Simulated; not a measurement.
**Optical response of ZnO (zincite)**

What colour and refractive index does ZnO (zincite) have at this level of theory?

Calculated with an electronic-structure code; DFT, PBE, plane-wave PAW, default files, scalar-relativistic, independent-particle optical response without local fields.

The experiments to compare with:

“Effect of Strain and Surface Proximity on the Acceptor Grouping in ZnO” (2023, pmc:10652265) quotes from earlier work for ZnO, wurtzite (bulk crystal): band gap (experimental band gap quoted from earlier work) about 3.38 eV [literature gap quoted in the computational methods as the target for the +U parameters …].

## Step 1: Set-up

It takes space group P6_3mc (No. 186, hexagonal). Conventional cell: a = 3.249 Å, b = 3.249 Å, c = 5.206 Å, α = 90.00°, β = 90.00°, γ = 120.00°. Nearest to Zn lie 4 O at 1.97 to 1.98 Å. Nearest to O lie 4 Zn at 1.97 to 1.98 Å. Farther neighbours and most contacts between anions are not listed.

## Step 2: Ground state and bands

The self-consistent density comes first; it also tells whether there is a gap, which decides the occupations and the need for a Drude term.

This step: DFT, PBE, plane-wave PAW, default files, scalar-relativistic, ground state.

The input, input.yaml:

```yaml
crystal:
  lattice:
    - [3.249308, 0.0, 0.0]
    - [-1.624654, 2.8139832727, 0.0]
    - [0.0, 0.0, 5.205709]
  atoms:
    - { symbol: Zn, position: [0.6666666667, 0.3333333333, 0.0] }
    - { symbol: Zn, position: [0.3333333333, 0.6666666667, 0.5] }
    - { symbol: O, position: [0.3333333333, 0.6666666667, 0.87901] }
    - { symbol: O, position: [0.6666666667, 0.3333333333, 0.37901] }
kpoints:
  mp_grid: { grid: [8, 8, 5] }
  band_path:
    path:
      - [[0.0, 0.0, 0.0], [0.5, 0.0, 0.0], [0.33333333, 0.33333333, 0.0], [0.0, 0.0, 0.0], [0.0, 0.0, 0.5], [0.5, 0.0, 0.5], [0.33333333, 0.33333333, 0.5], [0.0, 0.0, 0.5]]
      - [[0.5, 0.0, 0.5], [0.5, 0.0, 0.0]]
      - [[0.33333333, 0.33333333, 0.0], [0.33333333, 0.33333333, 0.5]]
    npoints: 5
scf:
  occupations: { method: fermi_dirac, width: 0.05 }
  n_extra_bands: 8
hamiltonian:
  xc: pbe
  pseudopotentials: { kind: paw }
output:
  forces: true
  stress: true
  populations: true
  write_bands: true
```

Started as:

```sh
dft run input.yaml --threads 4 --pin off --max-ram 8192MiB --backend cpu --events-out ev --progress --plain --runs-dir out
```

Numbers of over 12 decimals in the logs are rounded to 6 here.

The program printed:

```text
scf.n_extra_bands = 8 over 18 filled bands (N_el = 36.0): the run solves 26 bands
Engine: dft, x86_64-unknown-linux-gnu
Pseudopotentials: kind: paw
Pseudopotential: Zn, paw, valence charge 12, recommended cutoff 420 eV (normal), Zn.paw
Pseudopotential: O, paw, valence charge 6, recommended cutoff 420 eV (normal), O.paw
Functional definition: PBE
  parameter kappa = 0.804
  parameter beta = 0.066725
  exchange = pbe_x(kappa = kappa, mu = beta*pi^2/3)
  correlation = pbe_c(beta = beta)
Crystal: 4 atoms, lattice volume = 47.598 Å³
Basis set: ecut = 420 eV, 941 PW (Γ), exchange–correlation on 48×48×72 points (8 copies of the dense FFT grid, shifted against one another)
Bands: 26, of which v1, the nominal top of the filled ones, is band 18 counted from 1 (17 counted from 0)
Symmetry: 12 space group operations
Space group: P63mc (ITA 186), of the structure as read, at distance tolerance 3.6e-5 Å
k-points: 30 of 320 (time reversal used)
Non-local potential: Zn, projectors of the file, l = 0: 2, l = 1: 2, l = 2: 3, l = 3: 1
Non-local potential: O, projectors of the file, l = 0: 2, l = 1: 2, l = 2: 1
PAW form: soft (Blöchl's): semilocal exchange-correlation on the pseudo side does not see the compensation charge
PAW one-centre angular grid: Zn, 590 points (default); XC on 64 Gauss nodes
PAW one-centre angular grid: O, 110 points (default); XC on 64 Gauss nodes
Initial density: superposition of atomic densities (neutral atoms: chi_scale 0, normalization atom), corrected by the library's trained network
Initial wavefunctions: pseudopotential atomic-orbital guess
Functional: x = pbe(κ = 0.804, μ = 0.219515), c = pbe(β = 0.066725)
SCF iter   1: F=—  HF=-7773.664883 eV  |F-HF|=—  |Δ(HF+E_count)|=         —  Δρ=6.64e-4  dr2=6.39e-5  ethr=1.77e-3  ⟨swp⟩=6.2  Hψ=3665  notcnv=0  defer=2
preconditioner: auto → Resta (q_TF=auto, 2.604 Å⁻¹)  ε∞=5.4  [insulator: Δε(μ)=0.806 eV  Ē_g=15.321 eV  σ=0.050 eV  W_gap=1.00  n_scr=22 (ndim 8)  ℏωp=32.3 eV  f_vac=0.035  D(μ)=0.00/eV (n_scr^D=0)  ε∞_Penn≈5.4]
SCF iter   2: F=—  HF=-7773.666006 eV  |F-HF|=—  |Δ(HF+E_count)|=   1.12e-3  Δρ=4.02e-4  dr2=2.56e-5  ethr=1.77e-7  ⟨swp⟩=2.9  Hψ=1787  notcnv=0  defer=21
SCF iter   3: F=—  HF=-7773.666088 eV  |F-HF|=—  |Δ(HF+E_count)|=   8.26e-5  Δρ=2.25e-4  dr2=1.05e-5  ethr=7.10e-8  ⟨swp⟩=2.0  Hψ=1168  notcnv=0  defer=21
SCF iter   4: F=—  HF=-7773.666129 eV  |F-HF|=—  |Δ(HF+E_count)|=   4.10e-5  Δρ=7.51e-5  dr2=1.91e-6  ethr=2.91e-8  ⟨swp⟩=2.0  Hψ=1225  notcnv=0  defer=21
SCF iter   5: F=—  HF=-7773.666130 eV  |F-HF|=—  |Δ(HF+E_count)|=   1.83e-7  Δρ=2.21e-5  dr2=1.82e-7  ethr=5.30e-9  ⟨swp⟩=2.2  Hψ=1215  notcnv=0  defer=21
SCF iter   6: F=-7773.666130 eV  HF=-7773.666130 eV  |F-HF|=8.24e-8  |Δ(HF+E_count)|=   1.58e-7  Δρ=1.04e-5  dr2=2.65e-8  ethr=2.78e-10  ⟨swp⟩=7.2  Hψ=3606  notcnv=0
SCF 1 converged in 6 iterations: F = -7773.666130 eV  dr2 = 2.65e-8
  greatest PAW one-centre occupation: 0.987 electrons in one spin orbital (limit 2), on the Zn atom at site 1 (counted from 0), in its partial waves of l = 2
NSCF: frozen V_eff on 48 k-points
SCF converged after 6 iterations
Free energy (F): -7773.666130 eV
Harris-Foulkes:  -7773.666130 eV  (|F-HF|=8.24e-8)
Internal energy: -7773.666126 eV  (E = F + TS)
E sigma→0 (E₀):  -7773.666128 eV
Entropy (-TS):   -0.000004 eV (-0.001 meV/atom)
Fermi energy:    7.660552 eV
--- Per-component energies (eV) ---
  E_band       = 65.625124
  E_kinetic    = 611.975420
  E_local      = -4003.451781  (includes V_loc(G=0)·N_el)
  E_nonlocal   = 1335.429909
  E_hartree    = 1645.555362
  E_xc         = -420.048686
  E_vxc        = -289.986757  (∫ρ·V_xc dr)
  E_paw        = -3980.535849  (= ΣΔE_a)
  E_vpaw       = -879.459707  (= ΣTr[D̂ρ^β])
  E_aug_tail   = 0.004244  (compensation charges beyond the density's cutoff)
  E_ewald      = -2962.594745
  E_smearing   = -0.000004  (= −TS)
  E_closure    = -0.000000  (closes the sum)
  Σ components = -7773.666130   (vs F -7773.666130, Δ=0.00e0)
--- Forces (eV/Å), atoms counted from 1 ---
  atom   1  Zn    -0.00000000     0.00000000    -0.06989282
  atom   2  Zn     0.00000000    -0.00000000    -0.06989282
  atom   3  O     -0.00000000     0.00000000     0.06989443
  atom   4  O      0.00000000    -0.00000000     0.06989443
  max |Σ_I F_I| component: 3.22e-6 eV/Å
--- Stress (GPa, compression-positive) ---
        4.344861      -0.000000      -0.000000
        0.000000       4.344861      -0.000000
       -0.000000       0.000000       6.051113
  P = ⅓ Tr σ = 4.9136 GPa (49.136 kbar)
--- Band table (eV; the first three rows and the last of 30) ---
  k-point 0: bands = [... 14 lower, 6.4118, 7.1495, 7.2220, 7.2220, 8.0264, 12.4529, 15.4878, 20.0995, ... 4 higher]
  k-point 1: bands = [... 14 lower, 6.4907, 6.4907, 7.1461, 7.1461, 8.8641, 12.1202, 15.7889, 20.0909, ... 4 higher]
  k-point 2: bands = [... 14 lower, 6.6962, 6.6962, 6.9467, 6.9467, 10.0895, 11.2530, 16.6823, 18.1723, ... 4 higher]
  k-point 29: bands = [... 14 lower, 4.4221, 4.9905, 5.8291, 6.0236, 14.3138, 14.6605, 15.4610, 15.9028, ... 4 higher]
--- Löwdin populations: 4 sites ---
  site symbol       q [e]
     0     Zn     10.5733
     1     Zn     10.5733
     2      O      7.2544
     3      O      7.2544
  spilling = 0.009577 (of n_electrons = 36.000000)
```

Elapsed: 1.2 s, on 4 threads of Intel Xeon Platinum 8375C at 2.90GHz (Ice Lake), shared host; peak memory 0.44 GiB.

In the SCF lines HF is the Harris–Foulkes energy and dr2 the Hartree energy of the density residual, in eV; the loop may stop once dr2 is under the threshold and the program's other checks hold. Hψ counts applications of the Hamiltonian.

This step gave:

* free energy: -7773.6661 eV
* Fermi energy: 7.661 eV
* gap by band count: 0.8044 eV
* electrons: 36
* symmetry operations: 12
* pressure: 4.914 GPa
* volume: 47.60 Å³
* gap on the path: 0.8044 eV
* least direct gap on the path: 0.8044 eV

There is a gap, 0.80 eV on the path, so no carriers' term is needed. The cell is left with a pressure of 4.9 GPa and forces up to 0.07 eV/Å, as it stands unrelaxed at this level.

Electronic bands along the path, in eV, zero at the Fermi level; v1 is the highest filled band, c1 the lowest empty one:

| point | v4 | v3 | v2 | v1 | c1 | c2 | c3 | c4 |
| --- | --- | --- | --- | --- | --- | --- | --- | --- |
| Γ | -1.25 | -0.51 | -0.44 | -0.44 | 0.37 | 4.79 | 7.83 | 12.44 |
| 0.40 of the way | -1.79 | -1.73 | -0.78 | -0.70 | 2.23 | 6.13 | 7.79 | 9.88 |
| M | -3.26 | -2.71 | -1.72 | -1.26 | 5.35 | 6.44 | 7.20 | 8.06 |
| 0.60 of the way | -3.79 | -2.76 | -2.05 | -1.74 | 6.27 | 7.17 | 7.25 | 8.06 |
| K | -3.96 | -2.35 | -2.35 | -2.14 | 7.26 | 7.26 | 7.27 | 7.71 |
| 0.60 of the way | -2.30 | -1.76 | -0.86 | -0.86 | 2.64 | 6.48 | 7.82 | 9.59 |
| Γ | -1.25 | -0.51 | -0.44 | -0.44 | 0.37 | 4.79 | 7.83 | 12.44 |
| 0.40 of the way | -1.17 | -1.17 | -0.51 | -0.51 | 1.20 | 4.46 | 8.13 | 12.43 |
| A | -0.84 | -0.84 | -0.84 | -0.84 | 3.03 | 3.03 | 9.69 | 9.69 |
| 0.60 of the way | -1.80 | -1.80 | -1.54 | -1.54 | 4.67 | 4.67 | 8.69 | 8.69 |
| L | -1.94 | -1.94 | -1.79 | -1.79 | 5.30 | 5.30 | 7.99 | 7.99 |
| 0.40 of the way | -2.38 | -2.38 | -1.71 | -1.71 | 5.82 | 5.82 | 8.02 | 8.02 |
| H | -3.11 | -3.11 | -1.66 | -1.66 | 7.58 | 7.58 | 7.60 | 7.60 |
| 0.40 of the way | -2.12 | -2.12 | -1.71 | -1.71 | 5.24 | 5.24 | 8.64 | 8.64 |
| A | -0.84 | -0.84 | -0.84 | -0.84 | 3.03 | 3.03 | 9.69 | 9.69 |
| jump to L | -1.94 | -1.94 | -1.79 | -1.79 | 5.30 | 5.30 | 7.99 | 7.99 |
| 0.40 of the way | -2.48 | -2.38 | -1.54 | -1.54 | 5.04 | 5.94 | 7.67 | 8.14 |
| M | -3.26 | -2.71 | -1.72 | -1.26 | 5.35 | 6.44 | 7.20 | 8.06 |
| jump to K | -3.96 | -2.35 | -2.35 | -2.14 | 7.26 | 7.26 | 7.27 | 7.71 |
| 0.40 of the way | -3.95 | -2.33 | -2.10 | -2.10 | 7.32 | 7.32 | 7.35 | 7.70 |
| H | -3.11 | -3.11 | -1.66 | -1.66 | 7.58 | 7.58 | 7.60 | 7.60 |

## Step 3: Spectrum

With the density converged, the vertical transitions are summed over the zone.

This step: DFT, PBE, plane-wave PAW, default files, scalar-relativistic, independent-particle optical response without local fields.

input.yaml, the sections that differ from step 2:

```yaml
kpoints:
  mp_grid: { grid: [8, 8, 5] }
scf:
  occupations: { method: fixed }
output:
  optics:
    e_range: [0, 14]
    de: 0.05
    sigma: 0.1
    nscf_kmesh: { grid: [9, 9, 5] }
    bands: { spectra_wanted_up_to: 14 }
# crystal, hamiltonian: as in step 2
```

The program printed:

```text
[...]
Crystal: 4 atoms, lattice volume = 47.598 Å³
Basis set: ecut = 420 eV, 941 PW (Γ)
Bands: 22, of which v1, the nominal top of the filled ones, is band 18 counted from 1 (17 counted from 0)
[... 1 set-up line as in the run before ...]
[...]
k-points: 30 of 320 (time reversal used)
[...]
SCF iter   1: F=—  HF=-7773.665020 eV  |F-HF|=—  |Δ(HF+E_count)|=         —  Δρ=6.65e-4  dr2=6.44e-5  ethr=1.77e-3  ⟨swp⟩=5.2  Hψ=2698  notcnv=0  defer=54
[...]
SCF iter   9: F=-7773.666217 eV  HF=-7773.666217 eV  |F-HF|=4.55e-12  |Δ(HF+E_count)|=  1.82e-10  Δρ=1.08e-7  dr2=4.66e-12  ethr=1.00e-12  ⟨swp⟩=3.3  Hψ=2724  notcnv=0
SCF 1 converged in 9 iterations: F = -7773.666217 eV  dr2 = 4.66e-12
[...]
NSCF: frozen V_eff on 36 k-points
[...]
output.optics: what the bands over the 35 summed would add to eps1, eps2 and the energy-loss function is held between a lower and an upper bound (7 Lanczos steps). eps1, eps2 and their loss function (loss_summed_bands) are given on every row as the summed bands alone make them. Along an axis, on a row where the two bounds hold the loss function to about 1 % of the greater of itself and 0.5 % of |1/eps|, its cell (loss_completed) is given, with the completed eps1 and eps2 that it is formed of (a cell that is left empty reads nan in the table and null in the record). The two bounds hold it so along every axis on all 281 rows up to 14.000 eV. [rest of the remark cut]
SCF converged after 9 iterations
Free energy (F): -7773.666217 eV
[...]
Internal energy: -7773.666217 eV  (E = F + TS)
E sigma→0 (E₀):  -7773.666217 eV
Fermi energy:    7.222036 eV
[...]
--- Band table (eV; the first three rows and the last of 30) ---
  k-point 0: bands = [... 14 lower, 6.4118, 7.1495, 7.2220, 7.2220, 8.0265, 12.4529, 15.4879, 20.0995]
  k-point 1: bands = [... 14 lower, 6.4907, 6.4907, 7.1461, 7.1461, 8.8641, 12.1202, 15.7890, 20.0908]
  k-point 2: bands = [... 14 lower, 6.6962, 6.6962, 6.9467, 6.9467, 10.0895, 11.2530, 16.6823, 18.1723]
  k-point 29: bands = [... 14 lower, 4.4222, 4.9905, 5.8291, 6.0236, 14.3139, 14.6606, 15.4611, 15.9029]
```

It took 20 s on 4 threads; peak memory 0.79 GiB; 79 s of CPU time.

Read-outs, printed or worked out from the files:

| Item | Value |
| --- | --- |
| electronic dielectric constant ε∞, mean over x, y and z (by symmetry where fewer were run) | 5.203 |
| absorption onset, first axis (α over 10⁴ cm⁻¹, or the direct gap if that lies higher) | 0.8344 eV |
| main peak of Im epsilon, first axis | 10.18 eV |
| photocurrent from vertical transitions in a film 500 nm thick on a perfect mirror (two passes), AM1.5G, no front reflection, all carriers collected | 52.59 mA/cm² |
| least direct gap on the mesh | 0.8044 eV |
| bands summed | 35 |
| spectra valid up to | 24.01 eV |
| program's estimate of the k-sum error in Im epsilon | 0.05 % |
| electrons in the f-sum | 12.27 |

The Im ε has structure finer than the step of the table below, so its rows give means over 0.5 eV, whole bins alone (the curve runs from 0 to 14 eV). Peaks (eV: height): E ∥ x or y 6.60: 2.92, 10.20: 5.15, 11.95: 4.25, 12.60: 4.53; E ∥ z 6.65: 3.38, 9.00: 3.09, 10.80: 5.17, 12.05: 5.22.

Im ε against photon energy; means over each step:

| photon energy (eV) | E ∥ x or y | E ∥ z |
| --- | --- | --- |
| 0.5 | 0.0127 | 0.00165 |
| 1.0 | 1.17 | 0.945 |
| 1.5 | 1.65 | 1.72 |
| 2.0 | 1.58 | 1.73 |
| 2.5 | 1.48 | 1.65 |
| 3.0 | 1.40 | 1.58 |
| 3.5 | 1.36 | 1.52 |
| 4.0 | 1.36 | 1.50 |
| 4.5 | 1.41 | 1.51 |
| 5.0 | 1.51 | 1.57 |
| 5.5 | 1.70 | 1.71 |
| 6.0 | 2.11 | 2.01 |
| 6.5 | 2.70 | 2.88 |
| 7.0 | 2.65 | 3.00 |
| 7.5 | 2.47 | 2.53 |
| 8.0 | 2.19 | 2.34 |
| 8.5 | 2.14 | 2.48 |
| 9.0 | 2.52 | 3.01 |
| 9.5 | 3.19 | 2.71 |
| 10.0 | 4.59 | 2.45 |
| 10.5 | 4.81 | 3.54 |
| 11.0 | 4.43 | 3.92 |
| 11.5 | 3.31 | 3.14 |
| 12.0 | 3.82 | 4.74 |
| 12.5 | 3.74 | 4.79 |
| 13.0 | 3.40 | 4.29 |
| 13.5 | 3.42 | 3.89 |

Re ε against photon energy:

| photon energy (eV) | E ∥ x or y | E ∥ z |
| --- | --- | --- |
| 0.0 | 5.19 | 5.22 |
| 0.5 | 5.41 | 5.40 |
| 1.0 | 5.89 | 6.22 |
| 1.5 | 4.85 | 5.10 |
| 2.0 | 4.38 | 4.54 |
| 2.5 | 4.14 | 4.22 |
| 3.0 | 4.02 | 4.05 |
| 3.5 | 3.98 | 3.95 |
| 4.0 | 3.98 | 3.92 |
| 4.5 | 4.03 | 3.94 |
| 5.0 | 4.11 | 4.01 |
| 5.5 | 4.22 | 4.12 |
| 6.0 | 4.35 | 4.30 |
| 6.5 | 4.10 | 4.50 |
| 7.0 | 3.50 | 3.11 |
| 7.5 | 3.09 | 2.93 |
| 8.0 | 3.13 | 3.04 |
| 8.5 | 3.55 | 3.35 |
| 9.0 | 3.90 | 3.01 |
| 9.5 | 4.03 | 2.56 |
| 10.0 | 3.96 | 2.99 |
| 10.5 | 2.17 | 3.84 |
| 11.0 | 1.24 | 1.61 |
| 11.5 | 1.10 | 2.45 |
| 12.0 | 0.785 | 2.37 |
| 12.5 | 1.67 | 1.13 |
| 13.0 | 0.216 | -0.255 |
| 13.5 | 0.170 | -0.362 |
| 14.0 | -0.432 | -1.34 |

Refractive index n and extinction k against photon energy:

| photon energy (eV) | n, E ∥ x or y | k, E ∥ x or y | n, E ∥ z | k, E ∥ z |
| --- | --- | --- | --- | --- |
| 0.0 | 2.28 | 0 | 2.28 | 0 |
| 0.5 | 2.33 | 0 | 2.32 | 0 |
| 1.0 | 2.44 | 0.279 | 2.50 | 0.220 |
| 1.5 | 2.23 | 0.371 | 2.29 | 0.379 |
| 2.0 | 2.13 | 0.371 | 2.17 | 0.399 |
| 2.5 | 2.07 | 0.357 | 2.09 | 0.395 |
| 3.0 | 2.03 | 0.344 | 2.05 | 0.385 |
| 3.5 | 2.02 | 0.336 | 2.02 | 0.376 |
| 4.0 | 2.02 | 0.337 | 2.02 | 0.371 |
| 4.5 | 2.04 | 0.345 | 2.02 | 0.374 |
| 5.0 | 2.06 | 0.366 | 2.04 | 0.385 |
| 5.5 | 2.09 | 0.404 | 2.07 | 0.412 |
| 6.0 | 2.14 | 0.495 | 2.12 | 0.468 |
| 6.5 | 2.13 | 0.665 | 2.22 | 0.651 |
| 7.0 | 1.98 | 0.658 | 1.93 | 0.779 |
| 7.5 | 1.88 | 0.655 | 1.84 | 0.684 |
| 8.0 | 1.86 | 0.587 | 1.85 | 0.629 |
| 8.5 | 1.96 | 0.541 | 1.94 | 0.630 |
| 9.0 | 2.06 | 0.601 | 1.91 | 0.808 |
| 9.5 | 2.14 | 0.730 | 1.76 | 0.742 |
| 10.0 | 2.24 | 1.04 | 1.84 | 0.638 |
| 10.5 | 1.92 | 1.24 | 2.11 | 0.781 |
| 11.0 | 1.69 | 1.28 | 1.66 | 1.06 |
| 11.5 | 1.49 | 1.05 | 1.78 | 0.843 |
| 12.0 | 1.58 | 1.31 | 2.01 | 1.29 |
| 12.5 | 1.73 | 1.15 | 1.77 | 1.42 |
| 13.0 | 1.36 | 1.27 | 1.44 | 1.52 |
| 13.5 | 1.34 | 1.28 | 1.30 | 1.43 |
| 14.0 | 1.21 | 1.38 | 1.18 | 1.65 |

The loss function −Im 1/ε at q → 0 has structure finer than the step of the table below, so its rows give means over 0.5 eV, whole bins alone (the curve runs from 0 to 14 eV). Peaks (eV: height): E ∥ x or y 7.50: 0.158, 11.45: 0.287, 12.25: 0.303, 13.20: 0.317; E ∥ z 9.45: 0.198, 11.00: 0.235, 13.55: 0.276.

The loss function −Im 1/ε at q → 0 by energy loss; means over each step:

| energy loss (eV) | E ∥ x or y | E ∥ z |
| --- | --- | --- |
| 0.5 | 3.6e-4 | 5.0e-5 |
| 1.0 | 0.0337 | 0.0255 |
| 1.5 | 0.0626 | 0.0592 |
| 2.0 | 0.0726 | 0.0731 |
| 2.5 | 0.0762 | 0.0801 |
| 3.0 | 0.0771 | 0.0835 |
| 3.5 | 0.0770 | 0.0848 |
| 4.0 | 0.0769 | 0.0849 |
| 4.5 | 0.0773 | 0.0847 |
| 5.0 | 0.0788 | 0.0848 |
| 5.5 | 0.0819 | 0.0858 |
| 6.0 | 0.0916 | 0.0890 |
| 6.5 | 0.118 | 0.108 |
| 7.0 | 0.141 | 0.159 |
| 7.5 | 0.157 | 0.168 |
| 8.0 | 0.149 | 0.159 |
| 8.5 | 0.126 | 0.145 |
| 9.0 | 0.117 | 0.165 |
| 9.5 | 0.119 | 0.190 |
| 10.0 | 0.129 | 0.163 |
| 10.5 | 0.171 | 0.132 |
| 11.0 | 0.213 | 0.212 |
| 11.5 | 0.268 | 0.195 |
| 12.0 | 0.245 | 0.167 |
| 12.5 | 0.248 | 0.197 |
| 13.0 | 0.294 | 0.234 |
| 13.5 | 0.290 | 0.257 |

Values under 1 per cm are given as 1. Absorption coefficient against photon energy:

| photon energy (eV) | E ∥ x or y (1/cm) | E ∥ z (1/cm) |
| --- | --- | --- |
| 0.0 | 1 | 1 |
| 0.5 | 1 | 1 |
| 1.0 | 28253 | 22308 |
| 1.5 | 56440 | 57623 |
| 2.0 | 75192 | 80921 |
| 2.5 | 90401 | 1.0e5 |
| 3.0 | 1.0e5 | 1.2e5 |
| 3.5 | 1.2e5 | 1.3e5 |
| 4.0 | 1.4e5 | 1.5e5 |
| 4.5 | 1.6e5 | 1.7e5 |
| 5.0 | 1.9e5 | 2.0e5 |
| 5.5 | 2.3e5 | 2.3e5 |
| 6.0 | 3.0e5 | 2.8e5 |
| 6.5 | 4.4e5 | 4.3e5 |
| 7.0 | 4.7e5 | 5.5e5 |
| 7.5 | 5.0e5 | 5.2e5 |
| 8.0 | 4.8e5 | 5.1e5 |
| 8.5 | 4.7e5 | 5.4e5 |
| 9.0 | 5.5e5 | 7.4e5 |
| 9.5 | 7.0e5 | 7.1e5 |
| 10.0 | 1.0e6 | 6.5e5 |
| 10.5 | 1.3e6 | 8.3e5 |
| 11.0 | 1.4e6 | 1.2e6 |
| 11.5 | 1.2e6 | 9.8e5 |
| 12.0 | 1.6e6 | 1.6e6 |
| 12.5 | 1.5e6 | 1.8e6 |
| 13.0 | 1.7e6 | 2.0e6 |
| 13.5 | 1.7e6 | 2.0e6 |
| 14.0 | 2.0e6 | 2.3e6 |

At chosen wavelengths:

| wavelength (nm) | n xy | k xy | R (%) xy | 1/α xy | n z | k z | R (%) z | 1/α z |
| --- | --- | --- | --- | --- | --- | --- | --- | --- |
| 1550 | 2.49 | 0.075 | 18.2 | 1.6 µm | 2.45 | 0.020 | 17.7 | 6.3 µm |
| 1064 | 2.35 | 0.335 | 17.1 | 252 nm | 2.42 | 0.315 | 17.9 | 269 nm |
| 800 | 2.22 | 0.373 | 15.5 | 171 nm | 2.27 | 0.383 | 16.3 | 166 nm |
| 405 | 2.03 | 0.343 | 12.7 | 94 nm | 2.04 | 0.384 | 13.1 | 84 nm |
| 365 | 2.02 | 0.337 | 12.6 | 86 nm | 2.03 | 0.378 | 12.9 | 77 nm |
| 308 | 2.02 | 0.337 | 12.6 | 73 nm | 2.02 | 0.371 | 12.7 | 66 nm |
| 248 | 2.06 | 0.366 | 13.2 | 54 nm | 2.04 | 0.385 | 13.1 | 51 nm |

Rows near the edge hang on the gap, which this functional as a rule makes too small, and phonon-assisted absorption is left out.

In reflection the computed colour is grey: x = 0.320, y = 0.335, luminous reflectivity 14 %.

The f-sum over the summed bands holds 12.3 of the cell's 36 electrons outside the frozen cores, 4 of which lie in bands more than 12 eV below the Fermi level, whose transitions come at higher energies. Up to 14 eV the strength has a mean oscillator energy of 7.3 eV, and these transitions give 85 % of ε∞ − 1 along x; the rest comes from higher ones.

## Step 4: Results

| Quantity | Value |
| --- | --- |
| gap on the path | 0.804 eV |
| least direct gap on the path | 0.804 eV |
| electronic dielectric constant ε∞, mean over x, y and z (by symmetry where fewer were run) (independent particles) | 5.20 |
| absorption onset, first axis (α over 10⁴ cm⁻¹, or the direct gap if that lies higher) | 0.834 eV |
| main peak of Im epsilon, first axis | 10.2 eV |
| photocurrent from vertical transitions in a film 500 nm thick on a perfect mirror (two passes), AM1.5G, no front reflection, all carriers collected | 52.6 mA/cm² |

At this level (PBE, independent particles) ZnO has a mean ε∞ = 5.20 and n = 2.49 at 1550 nm (E ∥ x); absorption sets in near 0.8 eV, and Im ε peaks at 10.2 eV (E ∥ x). The gap on the path is direct, 0.80 eV. The absorption coefficient passes 10⁴ cm⁻¹ at 0.83 eV, in the infrared, so it absorbs across the visible. Distinct maxima of Im ε, read by a parabola through the highest points, lie at 10.18 eV (5.2), 10.74 eV (4.9), 11.94 eV (4.3) and 12.60 eV (4.5) for E ∥ x or y. The static values by axis are 5.19 (xy), 5.22 (z). The f-sum over the summed bands holds 12.3 of the cell's 36 electrons outside the frozen cores, 4 of which lie in bands more than 12 eV below the Fermi level, whose transitions come at higher energies. Up to 14 eV the strength has a mean oscillator energy of 7.3 eV, and these transitions give 85 % of ε∞ − 1 along x; the rest comes from higher ones. In reflection the computed colour is grey: x = 0.320, y = 0.335, luminous reflectivity 14 %. Excitons and phonon-assisted transitions are missing, and so are local fields; PBE gaps are as a rule too small, which pulls the onset down and ε∞ up. In the base run ε includes the program's bounded estimate of what the bands above those summed add.

Calculation against experiment:

| quantity | measured | PBE |
| --- | --- | --- |
| band gap (least gap) (eV) | 3.38 | 0.80 (-2.58 eV) |

Measured values from pmc:10652265 (2023).

How well it matches: The band gap is off by -2.58 eV: a clear miss. Local and semilocal functionals usually give gaps below the measured ones. Zero-point and thermal motion shift the measured gap. No cell relaxation is part of this session.

[Logs are printed without paths, hosts, clocks, repeated set-up lines and the standing remarks that a program may print on its own settings, such as how far it seeks lower states.]

[Hosts, paths, dates, database ids (printed as entryN), source tags and the programs' standing remarks are cut or masked in the printed files.]
